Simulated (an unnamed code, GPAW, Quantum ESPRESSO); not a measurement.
# Monolayer T-TaSe2: surface electronic structure, part 3 of 8

Aim: the bands that angle-resolved photoemission would see on monolayer T-TaSe2, and the vacuum level. The plain 1×1 cell leaves out the charge-density wave that the real sheet forms. Spin–orbit coupling is left out of the bands unless a step names it.

unnamed code, Quantum ESPRESSO 7.5 and GPAW 26.7.0; DFT, PBEsol, plane-wave PAW, default files, scalar-relativistic (the session's first sound run).

So far, work function, upper face (eV): step 3 (relaxation) 4.70.

### 4. Layer-resolved bands, DOS and potential (continued)

Shapes are the site's partial DOS without matrix elements, which overweights lines from ligand s bands. Table of intensity by emission energy less the core level's binding energy, zero at the Fermi level; read off at these points; values in % of the unpolarised maximum:

| emission energy less the core level's binding energy (eV) | Se K-beta valence | Se K-beta valence, E along x | Se K-beta valence, E along y | Se K-beta valence, E along z | Se L3-N1 | Ta L-beta5 |
| --- | --- | --- | --- | --- | --- | --- |
| -16.0 | 1.99 | 1.96 | 1.96 | 2.06 | 9.69 | 10.4 |
| -15.0 | 2.60 | 2.55 | 2.55 | 2.69 | 24.9 | 13.6 |
| -14.0 | 3.42 | 3.37 | 3.37 | 3.52 | 67.7 | 17.2 |
| -13.0 | 4.03 | 3.97 | 3.97 | 4.13 | 96.2 | 19.6 |
| -12.0 | 4.40 | 4.36 | 4.36 | 4.48 | 38.2 | 19.9 |
| -11.0 | 5.25 | 5.24 | 5.24 | 5.25 | 13.0 | 20.2 |
| -10.0 | 6.92 | 6.97 | 6.97 | 6.83 | 6.31 | 22.2 |
| -9.0 | 9.96 | 10.1 | 10.1 | 9.66 | 3.84 | 27.0 |
| -8.0 | 15.9 | 16.3 | 16.3 | 15.0 | 2.82 | 35.5 |
| -7.0 | 28.5 | 29.5 | 29.5 | 26.4 | 2.83 | 48.9 |
| -6.0 | 51.6 | 52.9 | 52.9 | 48.9 | 4.88 | 66.7 |
| -5.0 | 78.6 | 78.6 | 78.6 | 78.6 | 6.17 | 85.3 |
| -4.0 | 96.3 | 92.9 | 92.9 | 103 | 6.05 | 97.9 |
| -3.4 | 100.0 | 95.8 | 95.8 | 108 | 6.06 | 100.0 |
| -3.3 | 99.9 | 95.7 | 95.7 | 108 | 5.95 | 99.9 |
| -3.0 | 98.5 | 94.1 | 94.1 | 107 | 5.47 | 98.8 |
| -2.0 | 80.9 | 76.8 | 76.8 | 89.0 | 3.44 | 89.7 |
| -1.0 | 52.0 | 50.4 | 50.4 | 54.9 | 1.86 | 76.8 |
| 0.0 | 29.7 | 28.9 | 28.9 | 31.0 | 1.16 | 61.6 |
| 1.0 | 16.6 | 16.1 | 16.1 | 17.4 | 0.638 | 45.3 |

Recipe: projected DOS times atomic cross section and asymmetry factor (linear light, 10° from the polarisation), occupied states only, Fermi edge at 77 K, a Lorentzian width of 0.2 eV growing by 0.03 eV per eV of binding energy, and a resolution of 0.3 eV. Each atom is damped by exp[−depth/(λ cos θ)], θ = 0° from the normal, λ from the universal curve. The files freeze Ta 4f, so the spectra stop above those lines. Curves are cut 10 eV under the photon energy, above any shell that the free atom's threshold puts out of reach, or at the lower edge of the window: 11.2 eV at 21.2 eV, 16.6 eV at 40.8 eV, 16.6 eV at 900 eV, 16.6 eV at 1486.7 eV and 16.6 eV at 5414.7 eV. A star in tables and legends marks shells that hold the states left over by the projection (1.0 % of the filled ones), a stand-in for orbitals that the files don't project on. Matrix elements of the solid and inelastic losses aren't modelled, nor non-dipole terms, which matter above 3 keV.

How the area divides among the shells (%):

```csv
shell,21.2 eV,40.8 eV,900 eV,1486.7 eV,5414.7 eV
Se 4s,0.0,5.9,28.9,30.1,47.1
Se 4p,65.3,21.9,45.6,39.8,25.3
Ta 6s,0.0,0.1,0.9,1.1,2.4
Ta 5d,34.5,71.8,24.5,28.9,25.0
```

Regions along c: top from 10.4 to 14.8 Å, middle from 8.5 to 9.7 Å.

States with weight above 0.08 nearest the zero at K of the zone, within the window kept, -6.5 to 2.2 eV (levels that the program groups as degenerate share a row):

```csv
E (eV),"weight, total","weight, top","weight, middle",spin
-4.94,2.00,0.52,0.36,down
-4.94,2.00,0.52,0.36,up
-3.35,2.00,0.50,0.60,down
-3.35,2.00,0.50,0.60,up
-3.34,1.00,0.39,0.04,down
-3.34,1.00,0.39,0.04,up
1.22,1.00,0.04,0.62,down
1.22,1.00,0.04,0.62,up
1.49,2.00,0.29,1.05,down
1.49,2.00,0.29,1.05,up
```

States with weight above 0.08 nearest the zero at Γ of the zone, within the window kept, -6.5 to 2.2 eV (levels that the program groups as degenerate share a row):

```
E (eV)  weight, total  weight, top  weight, middle  spin
 -3.27           2.00         0.31            0.82  down
 -3.27           2.00         0.31            0.82    up
 -2.41           1.00         0.31            0.11  down
 -2.41           1.00         0.31            0.11    up
 -0.16           2.00         0.74            0.07  down
 -0.16           2.00         0.74            0.07    up
  0.11           2.00         0.12            1.10  down
  0.11           2.00         0.12            1.10    up
  0.21           1.00         0.20            0.27  down
  0.21           1.00         0.20            0.27    up
```

States with weight above 0.08 nearest the zero at M of the zone, within the window kept, -6.5 to 2.2 eV (levels that the program groups as degenerate share a row):

```
E (eV)  weight, total  weight, top  weight, middle  spin
 -3.40           1.00         0.23            0.20  down
 -3.40           1.00         0.23            0.20    up
 -2.64           1.00         0.29            0.20  down
 -2.64           1.00         0.29            0.20    up
 -1.58           1.00         0.34            0.08  down
 -1.58           1.00         0.34            0.08    up
 -1.08           1.00         0.17            0.35  down
 -1.08           1.00         0.17            0.35    up
  2.10           1.00         0.01            0.84  down
  2.10           1.00         0.01            0.84    up
```

The largest force component on a free atom is 0.056 eV/Å, a little over the usual target of 0.03 eV/Å. The starting moments died away, so the state found is non-magnetic. At the Fermi level the DOS is 1.53 states/eV a cell, and on the broadened curves Ta 5d holds 73 % of the total there.

### 5. The same cell in Quantum ESPRESSO

This step: DFT, PBEsol, plane waves, ultrasoft GBRV pseudopotentials, scalar-relativistic (Quantum ESPRESSO 7.5).

The main run's cell is run in Quantum ESPRESSO, with other potentials, to see which digits hang on the program.

scf.in

```
&control
  calculation = 'scf'
  prefix = 'pes'
  outdir = './tmp'
  pseudo_dir = './pp'
  tprnfor = .true.
/
&system
  ibrav = 0
  nat = 3
  ntyp = 2
  ecutwfc = 40.0
  ecutrho = 200.0
  occupations = 'smearing'
  nbnd = 21
  smearing = 'fd'
  degauss = 0.00367
  nspin = 2
  starting_magnetization(2) = -0.046
/
&electrons
  conv_thr = 1.8e-08
  mixing_beta = 0.3
  electron_maxstep = 120
  mixing_mode = 'local-TF'
/
ATOMIC_SPECIES
Se 78.9710 se_pbesol_v1.uspp.F.UPF
Ta 180.9479 ta_pbesol_v1.uspp.F.UPF
CELL_PARAMETERS angstrom
 3.492970896 0.000000000 0.000000000
 -1.746485448 3.025001530 0.000000000
 0.000000000 0.000000000 18.269615059
ATOMIC_POSITIONS crystal
Se 0.666666667 0.333333333 0.588849528
Ta 0.000000000 0.000000000 0.500003338
Se 0.333333333 0.666666667 0.411157148
K_POINTS automatic
12 12 1 0 0 0
```

Started as:

```console
OMP_NUM_THREADS=1 mpirun -n 4 pw.x -nk 4 -in scf.in > scf.out
```

Numbers of over 12 decimals in the logs are rounded to 6 here.

The program printed:

```text
Program PWSCF v.7.5 starts

     This program is part of the open-source Quantum ESPRESSO suite
     for quantum simulation of materials; please cite
         "P. Giannozzi et al., J. Phys.:Condens. Matter 21 395502 (2009);
         "P. Giannozzi et al., J. Phys.:Condens. Matter 29 465901 (2017);
         "P. Giannozzi et al., J. Chem. Phys. 152 154105 (2020);
          URL
     in publications or presentations arising from this work. More details at

     Parallel version (MPI & OpenMP), running on       4 processor cores
     Number of MPI processes:                 4
     Threads/MPI process:                     1

     MPI processes distributed on     1 nodes
     208443 MiB available memory on the printing compute node when the environment starts

     Current dimensions of program PWSCF are:
     Max number of different atomic species (ntypx) = 10
     Max number of k-points (npk) =  40000
     Max angular momentum in pseudopotentials (lmaxx) =  4
     Message from routine setup:
     using ibrav=0 with symmetry is DISCOURAGED, use correct ibrav instead

     K-points division:     npool     =       4
     Subspace diagonalization in iterative solution of the eigenvalue problem:
     a serial algorithm will be used

     G-vector sticks info
     --------------------
     sticks:   dense  smooth     PW     G-vecs:    dense   smooth      PW
     Sum         595     475    151                62273    44485    7463

     Using Slab Decomposition

     bravais-lattice index     =            0
     lattice parameter (alat)  =       6.6008  a.u.
     unit-cell volume          =    1302.7065 (a.u.)^3
     number of atoms/cell      =            3
     number of atomic types    =            2
     number of electrons       =        25.00
     number of Kohn-Sham states=           21
     kinetic-energy cutoff     =      40.0000  Ry
     charge density cutoff     =     200.0000  Ry
     scf convergence threshold =      1.8E-08
     mixing beta               =       0.3000
     number of iterations used =            8  local-TF  mixing
     Exchange-correlation= SLA  PW   PSX  PSC
                           (   1   4  10   8   0   0   0)

     celldm(1)=   6.600758  celldm(2)=   0.000000  celldm(3)=   0.000000
     celldm(4)=   0.000000  celldm(5)=   0.000000  celldm(6)=   0.000000

     crystal axes: (cart. coord. in units of alat)
               a(1) = (   1.000000   0.000000   0.000000 )
               a(2) = (  -0.500000   0.866025   0.000000 )
               a(3) = (   0.000000   0.000000   5.230394 )

     reciprocal axes: (cart. coord. in units 2 pi/alat)
               b(1) = (  1.000000  0.577350 -0.000000 )
               b(2) = (  0.000000  1.154701  0.000000 )
               b(3) = (  0.000000 -0.000000  0.191190 )

     PseudoPot. # 1 for Se read from file:
     ./pp/se_pbesol_v1.uspp.F.UPF
     Pseudo is Ultrasoft + core correction, Zval =  6.0
     Generated by new atomic code, or converted to UPF format
     Using radial grid of  877 points,  6 beta functions with:
                l(1) =   0
                l(2) =   0
                l(3) =   1
                l(4) =   1
                l(5) =   2
                l(6) =   2
     Q(r) pseudized with  8 coefficients,  rinner =    1.300   1.300   1.300
                                                       1.300   1.300

     PseudoPot. # 2 for Ta read from file:
     ./pp/ta_pbesol_v1.uspp.F.UPF
     Pseudo is Ultrasoft + core correction, Zval = 13.0
     Generated by new atomic code, or converted to UPF format
     Using radial grid of  921 points,  7 beta functions with:
                l(1) =   0
                l(2) =   0
                l(3) =   1
                l(4) =   1
                l(5) =   2
                l(6) =   2
                l(7) =   3
     Q(r) pseudized with  6 coefficients,  rinner =    1.300   1.300   1.300
                                                       1.300   1.300   1.300
                                                       1.300

     atomic species   valence    mass     pseudopotential
     Se                6.00    78.97100     Se( 1.00)
     Ta               13.00   180.94790     Ta( 1.00)

     Starting magnetic structure
     atomic species   magnetization
     Se              0.000
     Ta             -0.046

     12 Sym. Ops., with inversion, found

   Cartesian axes

     site n.     atom                  positions (alat units)
         1        Se     tau(   1) = (   0.5000000   0.2886751   3.0799152  )
         2        Ta     tau(   2) = (   0.0000000   0.0000000   2.6152146  )
         3        Se     tau(   3) = (  -0.0000000   0.5773503   2.1505140  )

     number of k points=    19  Fermi-Dirac smearing, width (Ry)=  0.0037
                       cart. coord. in units 2pi/alat
        k(    1) = (   0.0000000   0.0000000   0.0000000), wk =   0.0069444
        k(    2) = (   0.0000000   0.0962250   0.0000000), wk =   0.0416667
        k(    3) = (   0.0000000   0.1924501   0.0000000), wk =   0.0416667
        k(    4) = (   0.0000000   0.2886751   0.0000000), wk =   0.0416667
        k(    5) = (   0.0000000   0.3849002   0.0000000), wk =   0.0416667
        k(    6) = (   0.0000000   0.4811252   0.0000000), wk =   0.0416667
        k(    7) = (   0.0000000  -0.5773503   0.0000000), wk =   0.0208333
        k(    8) = (   0.0833333   0.1443376   0.0000000), wk =   0.0416667
        k(    9) = (   0.0833333   0.2405626   0.0000000), wk =   0.0833333
        k(   10) = (   0.0833333   0.3367877   0.0000000), wk =   0.0833333
        k(   11) = (   0.0833333   0.4330127   0.0000000), wk =   0.0833333
        k(   12) = (   0.0833333   0.5292377   0.0000000), wk =   0.0833333
        k(   13) = (   0.1666667   0.2886751   0.0000000), wk =   0.0416667
        k(   14) = (   0.1666667   0.3849002   0.0000000), wk =   0.0833333
        k(   15) = (   0.1666667   0.4811252   0.0000000), wk =   0.0833333
        k(   16) = (   0.1666667   0.5773503   0.0000000), wk =   0.0416667
        k(   17) = (   0.2500000   0.4330127   0.0000000), wk =   0.0416667
        k(   18) = (   0.2500000   0.5292377   0.0000000), wk =   0.0833333
        k(   19) = (   0.3333333   0.5773503   0.0000000), wk =   0.0138889

     Dense  grid:    62273 G-vectors     FFT dimensions: (  30,  30, 160)

     Smooth grid:    44485 G-vectors     FFT dimensions: (  27,  27, 144)

     Generating pointlists ...
     new r_m :   0.3057 (alat units)  2.0180 (a.u.) for type    1
[...]
total energy              =    -228.53126070 Ry
     estimated scf accuracy    <       0.00000004 Ry

     total magnetization       =     0.00 Bohr mag/cell
     absolute magnetization    =     0.00 Bohr mag/cell

     iteration # 13     ecut=    40.00 Ry     beta= 0.30
     Davidson diagonalization with overlap
     ethr =  1.47E-10,  avg # of iterations =  3.9

     negative rho (up, down):  4.852E-02 4.852E-02

     total energy              =    -228.53126077 Ry
     estimated scf accuracy    <       0.00000003 Ry

     total magnetization       =     0.00 Bohr mag/cell
     absolute magnetization    =     0.00 Bohr mag/cell

     iteration # 14     ecut=    40.00 Ry     beta= 0.30
     Davidson diagonalization with overlap
     ethr =  1.07E-10,  avg # of iterations =  1.6

     negative rho (up, down):  4.852E-02 4.852E-02

     Magnetic moment per site  (integrated on atomic sphere of radius R)
     atom   1 (R=0.306)  charge=  4.0259  magn= -0.0000
     atom   2 (R=0.306)  charge=  9.8891  magn=  0.0000
     atom   3 (R=0.306)  charge=  4.0260  magn= -0.0000

     End of self-consistent calculation

 ------ SPIN UP ------------

          k = 0.0000 0.0000 0.0000 (  5613 PWs)   bands (ev):

   -68.5255 -34.9578 -34.9578 -34.9330 -14.3787 -13.1913  -5.7187  -2.9671
    -2.9671  -2.1098   0.1377   0.1377   0.4107   0.4107   0.5120   4.0780
     4.3457   4.3457   4.6869   4.8989   5.5063

          k = 0.0000 0.0962 0.0000 (  5611 PWs)   bands (ev):

   -68.5251 -34.9704 -34.9607 -34.9304 -14.2877 -13.1679  -5.6013  -3.3509
    -2.9224  -1.8080  -0.8685  -0.4253   0.3962   0.9754   1.0068   3.8193
     4.2873   4.3287   4.8428   5.1306   6.1235

          k = 0.0000 0.1925 0.0000 (  5597 PWs)   bands (ev):

   -68.5238 -35.0044 -34.9686 -34.9235 -14.0290 -13.1013  -5.2731  -3.9094
    -2.8290  -2.2609  -1.5078  -0.9791   0.1587   1.4219   1.5262   3.3032
     4.2287   4.7932   5.2382   5.6937   7.0035

          k = 0.0000 0.2887 0.0000 (  5572 PWs)   bands (ev):

   -68.5221 -35.0505 -34.9793 -34.9140 -13.6495 -12.9995  -4.8914  -4.2933
    -3.5185  -2.8021  -1.6189  -1.2936  -0.2324   1.7857   1.8800   3.4488
     4.3137   5.3827   5.7998   6.2955   6.7592

          k = 0.0000 0.3849 0.0000 (  5542 PWs)   bands (ev):

   -68.5203 -35.0963 -34.9898 -34.9042 -13.2570 -12.8520  -5.1996  -4.4326
    -3.8771  -2.9069  -2.0550  -1.3492  -0.5489   2.1162   2.2027   4.1367
     4.4899   5.5604   6.0589   6.2655   6.8218

          k = 0.0000 0.4811 0.0000 (  5550 PWs)   bands (ev):

   -68.5191 -35.1296 -34.9976 -34.8973 -13.0337 -12.6246  -5.8786  -4.4932
    -3.6556  -3.0393  -2.3550  -1.3027  -0.7141   2.3140   2.6590   4.6031
     4.6322   5.1455   5.4180   7.0868   7.4061

          k = 0.0000-0.5774 0.0000 (  5538 PWs)   bands (ev):

   -68.5186 -35.1416 -35.0003 -34.8949 -12.9793 -12.4974  -6.1609  -4.4331
    -3.7157  -3.0937  -2.3342  -1.2773  -0.7716   2.4044   2.9019   4.3637
     4.6833   4.9004   5.8093   6.9374   8.0965

          k = 0.0833 0.1443 0.0000 (  5609 PWs)   bands (ev):

   -68.5242 -34.9930 -34.9668 -34.9257 -14.1126 -13.1230  -5.3762  -3.7621
    -2.8814  -1.7396  -1.6150  -1.0162   0.4388   1.1605   1.4426   3.5202
     4.0467   4.6665   5.1177   5.5321   6.8545

          k = 0.0833 0.2406 0.0000 (  5568 PWs)   bands (ev):

[...]
3.9488   5.1556   5.6192   6.0979   7.2494

          k = 0.0833 0.3368 0.0000 (  5549 PWs)   bands (ev):

[...]
4.2981   5.8119   6.1768   6.4988   6.8504

          k = 0.0833 0.4330 0.0000 (  5547 PWs)   bands (ev):

[...]
4.8407   5.4789   6.1259   6.7414   7.3135

          k = 0.0833 0.5292 0.0000 (  5545 PWs)   bands (ev):

[...]
4.6396   5.3765   5.8375   7.5376   7.7128

          k = 0.1667 0.2887 0.0000 (  5557 PWs)   bands (ev):

[...]
4.2022   5.7044   6.2040   6.6420   7.0899

          k = 0.1667 0.3849 0.0000 (  5565 PWs)   bands (ev):

[...]
4.8139   6.3050   6.4863   6.8759   7.2260

          k = 0.1667 0.4811 0.0000 (  5565 PWs)   bands (ev):

[...]
5.0362   5.9186   6.4809   7.3050   7.7726

          k = 0.1667 0.5774 0.0000 (  5554 PWs)   bands (ev):

[...]
4.7457   6.0900   6.1895   7.9336   8.2507

          k = 0.2500 0.4330 0.0000 (  5571 PWs)   bands (ev):

[...]
------ SPIN DOWN ----------

[...]
k = 0.0000-0.5774 0.0000 (  5538 PWs)   bands (ev):

[...]
k = 0.0833 0.5292 0.0000 (  5545 PWs)   bands (ev):

[...]
4.6396   5.3765   5.8376   7.5376   7.7128

          k = 0.1667 0.2887 0.0000 (  5557 PWs)   bands (ev):

[...]
4.2022   5.7044   6.2040   6.6420   7.0899

          k = 0.1667 0.3849 0.0000 (  5565 PWs)   bands (ev):

[...]
4.8139   6.3050   6.4863   6.8759   7.2256

          k = 0.1667 0.4811 0.0000 (  5565 PWs)   bands (ev):

[...]
5.0362   5.9186   6.4809   7.3050   7.7724

          k = 0.1667 0.5774 0.0000 (  5554 PWs)   bands (ev):

   -68.5182 -35.1260 -35.0297 -34.8926 -12.8322 -12.5156  -5.7931  -4.5107
    -3.5802  -3.2701  -2.9626  -2.4237   0.4330   2.2697   2.4788   3.8184
     4.7457   6.0900   6.1895   7.9336   8.2507

          k = 0.2500 0.4330 0.0000 (  5571 PWs)   bands (ev):

   -68.5186 -35.1068 -35.0363 -34.8948 -12.7651 -12.7497  -5.2185  -4.6187
    -3.5942  -3.3270  -3.3071  -2.3521   1.0889   1.3325   2.6580   3.3917
     5.1533   6.2900   6.9862   7.0289   7.6389

          k = 0.2500 0.5292 0.0000 (  5564 PWs)   bands (ev):

   -68.5179 -35.1082 -35.0554 -34.8914 -12.7028 -12.5708  -5.3542  -4.6049
    -4.0220  -3.2886  -3.1421  -2.6687   1.0576   1.7888   2.3335   3.7174
     4.8601   6.1183   7.0472   7.6622   8.5390

          k = 0.3333 0.5774 0.0000 (  5550 PWs)   bands (ev):

   -68.5177 -35.0856 -35.0856 -34.8901 -12.5983 -12.5894  -4.9691  -4.6482
    -4.6406  -3.0531  -3.0465  -3.0370   1.5209   1.7948   1.7957   4.2940
     4.2962   5.9997   7.8985   7.8988   8.3341

     the Fermi energy is     0.3035 ev

!    total energy              =    -228.53126081 Ry
     estimated scf accuracy    <       0.00000002 Ry
     smearing contrib. (-TS)   =      -0.00089309 Ry
     internal energy E=F+TS    =    -228.53036772 Ry

     The total energy is F=E-TS. E is the sum of the following terms:
     one-electron contribution =    -726.01562989 Ry
     hartree contribution      =     363.51951439 Ry
     xc contribution           =    -100.83931730 Ry
     ewald contribution        =     234.80506508 Ry

     total magnetization       =     0.00 Bohr mag/cell
     absolute magnetization    =     0.00 Bohr mag/cell

     convergence has been achieved in  14 iterations

     negative rho (up, down):  4.852E-02 4.852E-02

     Forces acting on atoms (cartesian axes, Ry/au):

     atom    1 type  1   force =     0.00000000    0.00000000    0.00248601
     atom    2 type  2   force =     0.00000000    0.00000000    0.00000000
     atom    3 type  1   force =    -0.00000000    0.00000000   -0.00248601

     Total force =     0.003516     Total SCF correction =     0.000716
     SCF correction compared to forces is large: reduce conv_thr to get better values

     XML data file, charge density, pseudopotentials, collected wavefunctions

     Called by init_run:

     Called by electrons:

     Called by c_bands:

     Called by *egterg:

     Called by h_psi:

     General routines

     Parallel routines

=------------------------------------------------------------------------------=
   JOB DONE.
=------------------------------------------------------------------------------=
```

Numbers from this step:

| Property | Result |
| --- | --- |
| free energy | -3109.3262 eV |
| Fermi energy | 0.3035 eV |

[end of part 3 of 8]

[Logs are printed without paths, hosts, clocks, repeated set-up lines and the standing remarks that a program may print on its own settings, such as how far it seeks lower states.]

[Hosts, paths, dates, database ids (printed as entryN), source tags and the programs' standing remarks are cut or masked in the printed files.]

[Maps of the electrostatic potential energy from the unnamed code leave out the sawtooth potential of an applied field or a dipole correction, so their vacuum need not be flat; work functions include it.]
